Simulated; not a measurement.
## HfC (Fm-3m): optical mode 1 T1u, doublet against strain, fitted and tested on a withheld row

The database entry behind the starting cell differs from later determinations by our own check (about 0.2 % long), so it need not match the best structure at ambient conditions.

System: HfC (Fm-3m), 1 C and 1 Hf in the cell. From the study “HfC (Fm-3m): modes against biaxial strain in the (001) plane”.

Method: DFT PBEsol, scalar-relativistic, plane waves, PAW; PAW set soft_1. Settings shared by all rows: cutoff 420 eV, 16×16×16 k-mesh. These are harmonic frequencies at zero temperature: anharmonic shifts, linewidths and thermal expansion are left out. Spin-orbit coupling is left out, which can matter for the heavy elements here. The PAW files were made for PBE; the program adapts parts of them to the functional of the run, but their partial waves stay those of PBE, an approximation that was not tested in this session. Only the zone centre was solved, so an instability at another wavevector cannot show here.

Optical modes are counted from below at rest and tracked from member to member by their patterns, and modes that stay within 0.3 cm⁻¹ of each other stand once; labels, where given, are those at rest; the edges not held and the atoms are relaxed in each cell; all runs use 16×16×16 k points and Methfessel-Paxton smearing of 0.2 eV.

Results; the value marked ? is withheld:

```csv
strain (%),"optical mode 1 T1u, doublet (cm⁻¹)"
-4,574.8
-3,543.3
-2,512.0
-1,481.7
0,?
1,423.9
2,395.0
3,365.1
4,334.1
```

Q: What optical mode 1 T1u, doublet should the row at strain = 0 % hold? Fit a suitable law to the other rows.

**Law.** A mode that keeps its pattern shifts smoothly with strain, linearly at first; a cubic holds the slope and its change. In symbols, ω = c0 + c1 x + c2 x² + c3 x³, x in %, with optical mode 1 T1u, doublet in cm⁻¹.

**Fit.** Least squares on 8 rows gives c0 = 452.942, c1 = -29.013, c2 = 0.10601 and c3 = -0.06835.

```csv
strain (%),computed,fit,computed − fit
-4,574.8,575.06,-0.26
-3,543.3,542.78,0.52
-2,512.0,511.94,0.06
-1,481.7,482.13,-0.43
1,423.9,423.97,-0.07
2,395.0,394.79,0.21
3,365.1,365.01,0.09
4,334.1,334.21,-0.11
```

At zero strain the mode shifts by -29 cm⁻¹, or -6.41 %, for each percent of strain.

**Prediction.** At strain = 0 % the law predicts 452.94 cm⁻¹. The computed value is 452.6 cm⁻¹, 0.34 below the prediction (0.1 % of it). The row lies between fitted rows, so this is an interpolation. The miss is 1.3 times the rms residual of the fit, 0.27.

Measured cost of this study's runs, whether or not they are used above (PBEsol, HfC, 2 atoms, k-mesh 16×16×16, cutoff 420 eV), all on 4 threads of Intel Xeon at 2.50GHz (Skylake/Cascade Lake), shared host:

| run | runs | wall time |
| --- | --- | --- |
| cell relaxation | 10 | 16 to 60 s each |
| DFPT phonons | 9 | 41 s to 2 min each |

[Logs are printed without paths, hosts, clocks, repeated set-up lines and the standing remarks that a program may print on its own settings, such as how far it seeks lower states.]

[Hosts, paths, dates, database ids (printed as entryN), source tags and the programs' standing remarks are cut or masked in the printed files.]
